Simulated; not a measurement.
# Band extrema and thermoelectric coefficients of GaN (4H polytype, cell built by hand)

Wanted: the gap, valleys, effective masses and constant-relaxation-time transport of GaN (4H polytype, cell built by hand).

Method: DFT r2SCAN, scalar-relativistic, plane waves, PAW; PAW set soft_1.

**What experiment says.**

“Vacancy defect in bulk and at (10overline10) surface of GaN: A combined first-principles theoretical and experimental analysis” (2017, arxiv:1710.05670) quotes from earlier work for GaN, wurtzite (bulk w-GaN, literature): lattice constant a (a, Expt. column of Table I) 3.189 Å.

“Thermoelectric Properties of GaN with Carrier Concentration Modulation: An Experimental and Theoretical Investigation” (2020, arxiv:2008.11387) quotes from earlier work for GaN, wurtzite (bulk crystal): band gap (direct gap at Gamma, literature experimental value) 3.4 eV [Rounded literature gap quoted in passing in the theory part; sample, method and …].

For GaN, wurtzite (literature value used as model input), “Temperature dependent photon emission spectra of free excitons in phonon field of GaN” (2005, arxiv:cond-mat/0501724) quotes earlier work: effective mass (electron effective mass, quoted measured value) 0.2 m0 [literature value quoted in passing as well measured; method, direction and temperature …].

### Step 1. The structure

The structure is hexagonal, space group P6_3mc (No. 186). Conventional cell: a = 3.189 Å, b = 3.189 Å, c = 10.415 Å, α = 90.00°, β = 90.00°, γ = 120.00°. Ga has 4 N at 1.95 Å nearest. Nearest to Ga lie 4 N at 1.95 Å. N has 4 Ga at 1.95 Å nearest. N has 4 Ga at 1.95 Å nearest. Farther neighbours and most contacts between anions are not listed.

As a file:

```cif
data_structure
_symmetry_space_group_name_H-M 'P6_3mc'
_symmetry_Int_Tables_number 186
_cell_length_a 3.1890
_cell_length_b 3.1890
_cell_length_c 10.4152
_cell_angle_alpha 90.000
_cell_angle_beta 90.000
_cell_angle_gamma 120.000
_cell_volume 91.73
loop_
_atom_site_label
_atom_site_type_symbol
_atom_site_symmetry_multiplicity
_atom_site_Wyckoff_symbol
_atom_site_fract_x
_atom_site_fract_y
_atom_site_fract_z
_atom_site_occupancy
Ga1 Ga 2 b 0.66667 0.33333 0.00000 1
Ga2 Ga 2 a 0.00000 0.00000 0.25000 1
N1 N 2 b 0.66667 0.33333 0.18750 1
N2 N 2 a 0.00000 0.00000 0.43750 1
```

### Step 2. A first look on a coarse mesh

A coarse mesh with broad smearing shows cheaply whether there is a gap and how far the cell is from rest. The later settings follow from it.

Contents of input.yaml:

```yaml
crystal:
  lattice:
    - [3.189, 0.0, 0.0]
    - [-1.5945, 2.761755, 0.0]
    - [0.0, 0.0, 10.41523]
  atoms:
    - { symbol: Ga, position: [0.666667, 0.333333, 0.0] }
    - { symbol: Ga, position: [0.0, 0.0, 0.25] }
    - { symbol: Ga, position: [0.333333, 0.666667, 0.5] }
    - { symbol: Ga, position: [0.0, 0.0, 0.75] }
    - { symbol: "N", position: [0.666667, 0.333333, 0.1875] }
    - { symbol: "N", position: [0.0, 0.0, 0.4375] }
    - { symbol: "N", position: [0.333333, 0.666667, 0.6875] }
    - { symbol: "N", position: [0.0, 0.0, 0.9375] }
kpoints:
  mp_grid: { grid: [6, 6, 2] }
hamiltonian:
  xc: r2scan
  pseudopotentials: { kind: paw, paw: { folder: soft_1 } }
scf:
  occupations: { method: gaussian, width: 0.1 }
output:
  forces: true
  stress: true
  eigenvalues: true
basis:
  ecutwfc: 600.0
```

The run is started by

```console
$ dft run input.yaml --threads 4 --pin off --max-ram 10240MiB --backend cpu --events-out ev --progress --plain --runs-dir out
```

Numbers of over 12 decimals in the logs are rounded to 6 here.

What it wrote:

```text
Warning: the atoms were moved onto the symmetric positions of the space group found under crystal.symmetry.tolerance 1.0e-5 (fractional; no operation is sought that the atoms, as they stand in a round, miss by more than twice it, and no atom is moved by as much as it), and the run uses the moved positions. Before a round's move an operation carried an atom to 3.19e-6 Å from where it should land, the largest such dist [...]
Engine: dft, x86_64-unknown-linux-gnu
Pseudopotentials: kind: paw
Pseudopotential: Ga, paw, valence charge 13, recommended cutoff 500 eV (meta_gga), soft_1/Ga.paw
Pseudopotential: N, paw, valence charge 5, recommended cutoff 500 eV (meta_gga), soft_1/N.paw
Functional definition: r2SCAN
  parameter k0 = 0.174
  parameter k1 = 0.065
  parameter a1 = 4.9479
  exchange = r2scan_x(k0 = k0, k1 = k1, a1 = a1)
  correlation = r2scan_c
Crystal: 8 atoms, lattice volume = 91.729 Å³
Basis set: ecut = 600 eV, 3041 PW (Γ), exchange–correlation on 108×108×360 points (64 copies of the dense FFT grid, shifted against one another)
Bands: 44, of which v1, the nominal top of the filled ones, is band 36 counted from 1 (35 counted from 0)
Symmetry: 12 space group operations
Space group: P63mc (ITA 186), of the structure as read, at distance tolerance 4.5e-5 Å
k-points: 14 of 72
Non-local potential: Ga, projectors of the file, l = 0: 2, l = 1: 2, l = 2: 3, l = 3: 1
Non-local potential: N, projectors of the file, l = 0: 2, l = 1: 2, l = 2: 1
PAW form: soft (Blöchl's): semilocal exchange-correlation on the pseudo side does not see the compensation charge
PAW frozen core: Ga, regenerated for the run's functional (the file was generated under x = pbe(κ = 0.804, μ = 0.219515), c = pbe(β = 0.066725))
PAW frozen core: N, regenerated for the run's functional (the file was generated under x = pbe(κ = 0.804, μ = 0.219515), c = pbe(β = 0.066725))
PAW one-centre angular grid: Ga, 590 points (default); XC on 160 Gauss nodes
PAW one-centre angular grid: N, 302 points (default); XC on 160 Gauss nodes
Initial density: superposition of atomic densities (chi_scale 0.1, normalization cell, long waves kept (reshape's long-wave potential 0.00 eV rms))
Initial wavefunctions: pseudopotential atomic-orbital guess
Functional: x = r2scan, c = r2scan; τ floored in thin density (d = 2e-4 eV/Å³)
SCF iter   1: F=—  HF=-16707.422297 eV  |F-HF|=—  |Δ(HF+E_count)|=         —  Δρ=1.15e-1  dr2=9.78e0  dr2_τ=1.12e0  ethr=3.10e-3  ⟨swp⟩=5.4  Hψ=2030  notcnv=0
preconditioner: auto → Resta (q_TF=auto, 2.620 Å⁻¹)  ε∞=4.4  [insulator: Δε(μ)=2.756 eV  Ē_g=17.820 eV  σ=0.100 eV  W_gap=1.00  n_scr=38 (ndim 8)  ℏωp=32.9 eV  f_vac=0.000  D(μ)=0.00/eV (n_scr^D=0)  ε∞_Penn≈4.4]
SCF iter   2: F=—  HF=-16705.388242 eV  |F-HF|=—  |Δ(HF+E_count)|=    2.03e0  Δρ=5.17e-2  dr2=1.36e0  dr2_τ=1.44e-1  ethr=3.10e-3  ⟨swp⟩=2.7  Hψ=1329  notcnv=0  defer=47
SCF iter   3: F=—  HF=-16705.539039 eV  |F-HF|=—  |Δ(HF+E_count)|=   1.51e-1  Δρ=1.78e-2  dr2=2.23e-1  dr2_τ=1.58e-2  ethr=1.89e-3  ⟨swp⟩=2.0  Hψ=634  notcnv=0  defer=33
automatic band count: iteration 3 solves 43 bands in place of 44: the levels show a gap, and the empty bands left out lie too high to hold charge; the band table lists the bands solved (type scf.n_extra_bands for more)
SCF iter   4: F=—  HF=-16705.528773 eV  |F-HF|=—  |Δ(HF+E_count)|=   1.03e-2  Δρ=3.55e-3  dr2=8.00e-3  dr2_τ=5.14e-4  ethr=3.10e-4  ⟨swp⟩=2.1  Hψ=849  notcnv=0  defer=33
SCF iter   5: F=—  HF=-16705.536155 eV  |F-HF|=—  |Δ(HF+E_count)|=   7.38e-3  Δρ=2.51e-3  dr2=3.46e-3  dr2_τ=1.17e-4  ethr=1.11e-5  ⟨swp⟩=2.0  Hψ=1112  notcnv=0  defer=33
SCF iter   6: F=—  HF=-16705.532666 eV  |F-HF|=—  |Δ(HF+E_count)|=   3.49e-3  Δρ=4.51e-4  dr2=2.19e-4  dr2_τ=9.37e-6  ethr=4.80e-6  ⟨swp⟩=2.0  Hψ=1067  notcnv=0  defer=33
SCF iter   7: F=—  HF=-16705.532709 eV  |F-HF|=—  |Δ(HF+E_count)|=   4.30e-5  Δρ=1.54e-4  dr2=2.40e-5  dr2_τ=1.30e-6  ethr=3.04e-7  ⟨swp⟩=2.2  Hψ=1064  notcnv=0  defer=33
SCF iter   8: F=—  HF=-16705.532717 eV  |F-HF|=—  |Δ(HF+E_count)|=   8.20e-6  Δρ=3.51e-5  dr2=1.12e-6  dr2_τ=1.13e-7  ethr=3.33e-8  ⟨swp⟩=2.0  Hψ=979  notcnv=0  defer=33
SCF iter   9: F=—  HF=-16705.532718 eV  |F-HF|=—  |Δ(HF+E_count)|=   5.89e-8  Δρ=2.11e-5  dr2=3.72e-7  dr2_τ=5.77e-8  ethr=1.56e-9  ⟨swp⟩=2.0  Hψ=1069  notcnv=0  defer=33
SCF iter  10: F=-16705.532717 eV  HF=-16705.532717 eV  |F-HF|=1.43e-8  |Δ(HF+E_count)|=   7.15e-8  Δρ=6.15e-6  dr2=3.01e-8  dr2_τ=5.19e-10  ethr=1.39e-10  ⟨swp⟩=7.6  Hψ=2724  notcnv=0
SCF 1 converged in 10 iterations: F = -16705.532717 eV  dr2 = 3.01e-8
  greatest PAW one-centre occupation: 0.994 electrons in one spin orbital (limit 2), on the Ga atom at site 1 (counted from 0), in its partial waves of l = 2
SCF converged after 10 iterations
Free energy (F): -16705.532717 eV
Harris-Foulkes:  -16705.532717 eV  (|F-HF|=1.43e-8)
Internal energy: -16705.532717 eV  (E = F + TS)
E sigma→0 (E₀):  -16705.532717 eV
Fermi energy:    10.443897 eV
--- Per-component energies (eV) ---
  E_band       = -68.125700
  E_kinetic    = 960.625404
  E_local      = -5682.186651  (includes V_loc(G=0)·N_el)
  E_nonlocal   = -211.500614
  E_hartree    = 3602.096418
  E_xc         = -462.923832
  E_vxc        = -559.412398  (∫ρ·V_xc dr)
  E_paw        = -8566.602739  (= ΣΔE_a)
  E_vpaw       = -1810.360341  (= ΣTr[D̂ρ^β])
  E_aug_tail   = 0.000006  (compensation charges beyond the density's cutoff)
  E_vtau       = 30.514935  (kinetic-family band-sum trace: ∫τ·v_τ [+ j·A + Jᵃ·Aᵃ] dr)
  E_ewald      = -6342.310190
  E_core_change = -2.730521  (= ΣΔE_core)
  E_smearing   = -0.000000  (= −TS)
  E_closure    = 0.000000  (closes the sum)
  Σ components = -16705.532717   (vs F -16705.532717, Δ=0.00e0)
--- Forces (eV/Å), atoms counted from 1 ---
  atom   1  Ga     0.00000000    -0.00000000     0.00086624
  atom   2  Ga     0.00000000     0.00000000    -0.08465713
  atom   3  Ga     0.00000000     0.00000000     0.00086624
  atom   4  Ga    -0.00000000    -0.00000000    -0.08465713
  atom   5  N      0.00000000     0.00000000     0.05725920
  atom   6  N      0.00000000     0.00000000     0.02654692
  atom   7  N     -0.00000000    -0.00000000     0.05725920
  atom   8  N     -0.00000000    -0.00000000     0.02654692
  max |Σ_I F_I| component: 3.05e-5 eV/Å
--- Stress (GPa, compression-positive) ---
       -1.569305       0.000000       0.000000
        0.000000      -1.569305      -0.000000
       -0.000000       0.000000      -1.678763
  P = ⅓ Tr σ = -1.6058 GPa (-16.058 kbar)
--- Band table (eV; the first three rows and the last of 14) ---
  k-point 0: bands = [... 32 lower, 8.8321, 9.3080, 9.3466, 9.3466, 11.5381, 13.8200, 14.1439, 14.3300, ... 3 higher]
  k-point 1: bands = [... 32 lower, 9.1831, 9.1831, 9.1831, 9.1831, 12.7217, 12.7217, 14.3439, 14.3439, ... 3 higher]
  k-point 2: bands = [... 32 lower, 8.3885, 8.4313, 9.0379, 9.1050, 13.1064, 14.7611, 15.0001, 15.6781, ... 3 higher]
  k-point 13: bands = [... 32 lower, 7.0927, 7.0927, 7.3641, 7.3641, 15.3314, 15.3314, 17.1222, 17.1222, ... 3 higher]
```

It took 11 s on 4 threads of Intel Xeon at 2.50GHz (Skylake/Cascade Lake), shared host; peak memory 0.65 GiB.

A gap read on the k-mesh alone can miss the band edges.

Numbers from this step:

* free energy: -16705.5327 eV
* pressure: -1.606 GPa
* energy per atom: -2088.1916 eV
* volume per atom: 11.47 Å³/atom
* VBM k: 0, 0, 0
* CBM k: 0, 0, 0
* gap on the ground-state mesh: 2.191 eV
* direct gap on the ground-state mesh: 2.191 eV

Force by atom:

| atom | x (eV/Å) | y (eV/Å) | z (eV/Å) | size |
| --- | --- | --- | --- | --- |
| Ga1 | 0.0000 | 0.0000 | 0.0009 | 0.0009 |
| Ga2 | 0.0000 | 0.0000 | -0.0847 | 0.0847 |
| Ga3 | 0.0000 | 0.0000 | 0.0009 | 0.0009 |
| Ga4 | 0.0000 | 0.0000 | -0.0847 | 0.0847 |
| N5 | 0.0000 | 0.0000 | 0.0573 | 0.0573 |
| N6 | 0.0000 | 0.0000 | 0.0265 | 0.0265 |
| N7 | 0.0000 | 0.0000 | 0.0573 | 0.0573 |
| N8 | 0.0000 | 0.0000 | 0.0265 | 0.0265 |

The cell starts stretched (-1.6 GPa), and the mesh shows a gap of 2.19 eV.

### Step 3. Relaxing the structure

Band edges move by tens of meV for each per cent of volume, so cell and ions are relaxed before anything is read from the bands.

Edit input.yaml of step 2 so:

```diff
@@ -15,3 +15,3 @@
 kpoints:
-  mp_grid: { grid: [6, 6, 2] }
+  mp_grid: { grid: [9, 9, 4] }
 hamiltonian:
@@ -20,3 +20,3 @@
 scf:
-  occupations: { method: gaussian, width: 0.1 }
+  occupations: { method: gaussian, width: 0.02 }
 output:
@@ -27 +27,6 @@
   ecutwfc: 600.0
+relax:
+  adjacent_minimum: "off"
+  f_tol: 0.005
+  max_steps: 80
+  cell: { stress_tol: 0.05 }
```

What it wrote:

```text
[...]
Crystal: 8 atoms, lattice volume = 91.729 Å³
Basis set: ecut = 600 eV, 3041 PW (Γ), exchange–correlation on 108×108×360 points (64 copies of the dense FFT grid, shifted against one another)
Bands: 44, of which v1, the nominal top of the filled ones, is band 36 counted from 1 (35 counted from 0)
Symmetry: 12 space group operations
[...]
k-points: 36 of 324 (time reversal used)
[...]
SCF iter   1: F=—  HF=-16707.426306 eV  |F-HF|=—  |Δ(HF+E_count)|=         —  Δρ=1.15e-1  dr2=9.76e0  dr2_τ=1.12e0  ethr=3.10e-3  ⟨swp⟩=5.6  Hψ=5357  notcnv=0
[...]
SCF iter  10: F=-16705.540778 eV  HF=-16705.540778 eV  |F-HF|=1.02e-8  |Δ(HF+E_count)|=   7.57e-8  Δρ=5.57e-6  dr2=2.45e-8  dr2_τ=4.52e-10  ethr=1.39e-10  ⟨swp⟩=8.6  Hψ=7287  notcnv=0
SCF 1 converged in 10 iterations: F = -16705.540778 eV  dr2 = 2.45e-8
[...]
relax step   1: F+E_penalty+E_count = -16705.54077810 eV  Δ(F+E_penalty+E_count) = +0.000e0 eV  max|allowed force component| = 8.471e-2 eV/Å  Δτ_max = 0.0000 Å  P = -1.587 GPa  Ω = 91.729 Å³  (10 SCF iters, dr2 threshold 1.00e-7 eV, accepted)
Crystal: 8 atoms, lattice volume = 91.258 Å³
[...]
iter 1 solved again at ethr=9.56e-7 eV; its pass at ethr=3.10e-3 eV (dr2=6.88e-4 eV) is discarded
[...]
SCF iter   6: F=-16705.544535 eV  HF=-16705.544535 eV  |F-HF|=4.15e-8  |Δ(HF+E_count)|=   6.42e-8  Δρ=9.82e-6  dr2=9.64e-8  dr2_τ=6.95e-9  ethr=1.11e-9  ⟨swp⟩=5.0  Hψ=6097  notcnv=0
SCF 2 converged in 6 iterations: F = -16705.544535 eV  dr2 = 9.64e-8
relax step   2: F+E_penalty+E_count = -16705.54453452 eV  Δ(F+E_penalty+E_count) = -3.756e-3 eV  max|allowed force component| = 3.443e-2 eV/Å  Δτ_max = 0.0026 Å  P = -0.597 GPa  Ω = 91.258 Å³  energy of the carried Pulay correction = +1.154e-4 eV  (6 SCF iters, dr2 threshold 8.00e-7 eV, accepted)
Crystal: 8 atoms, lattice volume = 90.959 Å³
[...]
SCF iter   5: F=-16705.545232 eV  HF=-16705.545232 eV  |F-HF|=1.42e-7  |Δ(HF+E_count)|=   5.96e-8  Δρ=1.86e-5  dr2=4.41e-7  dr2_τ=7.01e-9  ethr=1.11e-9  ⟨swp⟩=5.1  Hψ=6174  notcnv=0
SCF 3 converged in 5 iterations: F = -16705.545232 eV  dr2 = 4.41e-7
[...]
relax step   3: F+E_penalty+E_count = -16705.54523154 eV  Δ(F+E_penalty+E_count) = -6.970e-4 eV  max|allowed force component| = 9.926e-3 eV/Å  Δτ_max = 0.0007 Å  P = +0.042 GPa  Ω = 90.959 Å³  energy of the carried Pulay correction = +1.888e-4 eV  (5 SCF iters, dr2 threshold 8.00e-7 eV, accepted)
[...]
relax step   4: F+E_penalty+E_count = -16705.54524418 eV  Δ(F+E_penalty+E_count) = -1.264e-5 eV  max|allowed force component| = 4.650e-3 eV/Å  Δτ_max = 0.0003 Å  P = +0.015 GPa  Ω = 90.972 Å³  energy of the carried Pulay correction = +1.857e-4 eV  (5 SCF iters, dr2 threshold 6.16e-9 eV, accepted)
[...]
SCF iter   4: F=-16705.545067 eV  HF=-16705.545067 eV  |F-HF|=3.27e-11  |Δ(HF+E_count)|=  1.71e-10  Δρ=2.87e-7  dr2=5.15e-11  dr2_τ=2.81e-12  ethr=1.00e-12  ⟨swp⟩=2.9  Hψ=6277  notcnv=0
SCF 5 converged in 4 iterations: F = -16705.545067 eV  dr2 = 5.15e-11
relax step   5: F+E_penalty+E_count = -16705.54506735 eV  Δ(F+E_penalty+E_count) = +1.768e-4 eV  max|allowed force component| = 4.666e-3 eV/Å  Δτ_max = 0.0000 Å  P = +0.015 GPa  Ω = 90.972 Å³  stress off target by 4.94e-2 GPa  SCF on the basis re-selected at this cell (its energy is not comparable with the rows above)  (4 SCF iters)
basis re-selected at this cell: Δ(F+E_penalty+E_count) = +1.768e-4 eV, ΔP = -0.001 GPa vs the last step (what re-selecting the basis moved, of the pressure what is left beyond the Pulay correction that the steps carried, after the strain that the cell walked since its last selection, with what the two solves' SCF thresholds leave and, on support functions, any second-order correction that the steps lacked; it is no m [...]
SCF converged after 4 iterations
Free energy (F): -16705.545067 eV
[...]
Internal energy: -16705.545067 eV  (E = F + TS)
E sigma→0 (E₀):  -16705.545067 eV
Fermi energy:    10.592519 eV
[...]
--- Forces (eV/Å), atoms counted from 1 ---
  atom   1  Ga     0.00000000    -0.00000000    -0.00441086
  atom   2  Ga     0.00000000     0.00000000    -0.00459840
  atom   3  Ga     0.00000000     0.00000000    -0.00441086
  atom   4  Ga     0.00000000     0.00000000    -0.00459840
  atom   5  N      0.00000000    -0.00000000     0.00435879
  atom   6  N     -0.00000000     0.00000000     0.00467105
  atom   7  N      0.00000000     0.00000000     0.00435879
  atom   8  N      0.00000000     0.00000000     0.00467105
  max |Σ_I F_I| component: 4.12e-5 eV/Å
--- Stress (GPa, compression-positive) ---
       -0.002516       0.000000       0.000000
        0.000000      -0.002516      -0.000000
        0.000000      -0.000000       0.049438
  P = ⅓ Tr σ = 0.0148 GPa (0.148 kbar)
--- Band table (eV; the first three rows and the last of 36) ---
  k-point 0: bands = [... 32 lower, 8.9394, 9.4437, 9.4636, 9.4636, 11.7214, 13.9953, 14.3171, 14.4929, ... 4 higher]
  k-point 1: bands = [... 32 lower, 9.1222, 9.1222, 9.4201, 9.4201, 12.1371, 13.6049, 14.4509, 14.5025, ... 4 higher]
  k-point 2: bands = [... 32 lower, 9.2985, 9.2985, 9.2985, 9.2985, 12.8988, 12.8988, 14.5101, 14.5101, ... 4 higher]
  k-point 35: bands = [... 32 lower, 7.2082, 7.2082, 7.4717, 7.4717, 15.4891, 15.4891, 17.3140, 17.3140, ... 4 higher]
--- Relaxed structure (4 steps of the walk, 4 accepted, 1 SCFs on fresh bases) ---
  F+E_penalty+E_count = -16705.54506735 eV   max|allowed force component| = 4.666e-3 eV/Å   (the final SCF, on the basis selected at the relaxed cell)
  cell:  # Å, volume = 90.9716 Å³
    - [3.181637, 2.724911841723232e-19, 0]
    - [-1.590818, 2.755378, 0]
    - [0, 0, 10.377055]
  atoms:
    - { symbol: Ga, position: [0.666667, 0.333333, -4.9573394117767564e-5] }
    - { symbol: Ga, position: [0, 0, 0.249656] }
    - { symbol: Ga, position: [0.333333, 0.666667, 0.499950] }
    - { symbol: Ga, position: [0, 0, 0.749656] }
    - { symbol: N, position: [0.666667, 0.333333, 0.187768] }
    - { symbol: N, position: [0, 0, 0.437625] }
    - { symbol: N, position: [0.333333, 0.666667, 0.687768] }
    - { symbol: N, position: [0, 0, 0.937625] }
```

Elapsed: 2 min, on 4 threads; peak memory 0.77 GiB.

Relaxation path:

| step | energy less that of the first step (eV) | largest force component (eV/Å) | pressure (GPa) | volume (Å³) |
| --- | --- | --- | --- | --- |
| 1 | 0.0000 | 0.0847 | -1.59 | 91.73 |
| 2 | -0.0038 | 0.0344 | -0.60 | 91.26 |
| 3 | -0.0045 | 0.0099 | 0.04 | 90.96 |
| 4 | -0.0045 | 0.0046 | 0.02 | 90.97 |
| 5* | -0.0043 | 0.0047 | 0.01 | 90.97 |

Relaxation steps marked * repeat the geometry before them on a plane-wave basis chosen anew for their cell, so energy and pressure can jump there.

The run keeps the 12 symmetry operations that it works with, so distortions that break them were not tested.

| conventional cell, symmetrised | before | after | change |
| --- | --- | --- | --- |
| a (Å) | 3.189 | 3.182 | -0.2 % |
| b (Å) | 3.189 | 3.182 | -0.2 % |
| c (Å) | 10.415 | 10.377 | -0.4 % |
| volume (Å³/atom) | 11.47 | 11.37 | -0.8 % |

The relaxed structure:

```xyz
8
Lattice="3.1816 0.0000 0.0000 -1.5908 2.7554 0.0000 0.0000 0.0000 10.3771" Properties=species:S:1:pos:R:3 pbc="T T T"
Ga    1.5908    0.9185   -0.0005
Ga    0.0000    0.0000    2.5907
Ga    0.0000    1.8369    5.1880
Ga    0.0000    0.0000    7.7792
N     1.5908    0.9185    1.9485
N     0.0000    0.0000    4.5413
N     0.0000    1.8369    7.1370
N     0.0000    0.0000    9.7298
```

Numbers from this step:

- free energy: -16705.5451 eV
- pressure: 0.01480 GPa
- energy per atom: -2088.1931 eV
- volume per atom: 11.37 Å³/atom
- gap on the ground-state mesh: 2.258 eV
- direct gap on the ground-state mesh: 2.258 eV

The relaxation ends with a largest force component of 0.0047 eV/Å and a pressure of 0.01 GPa.

[end of part 1 of 3]

[Launcher and loader lines and one remark on files are left out of these logs.]

[Logs are printed without paths, hosts, clocks, repeated set-up lines and the standing remarks that a program may print on its own settings, such as how far it seeks lower states.]

[Hosts, paths, dates, database ids (printed as entryN), source tags and the programs' standing remarks are cut or masked in the printed files.]
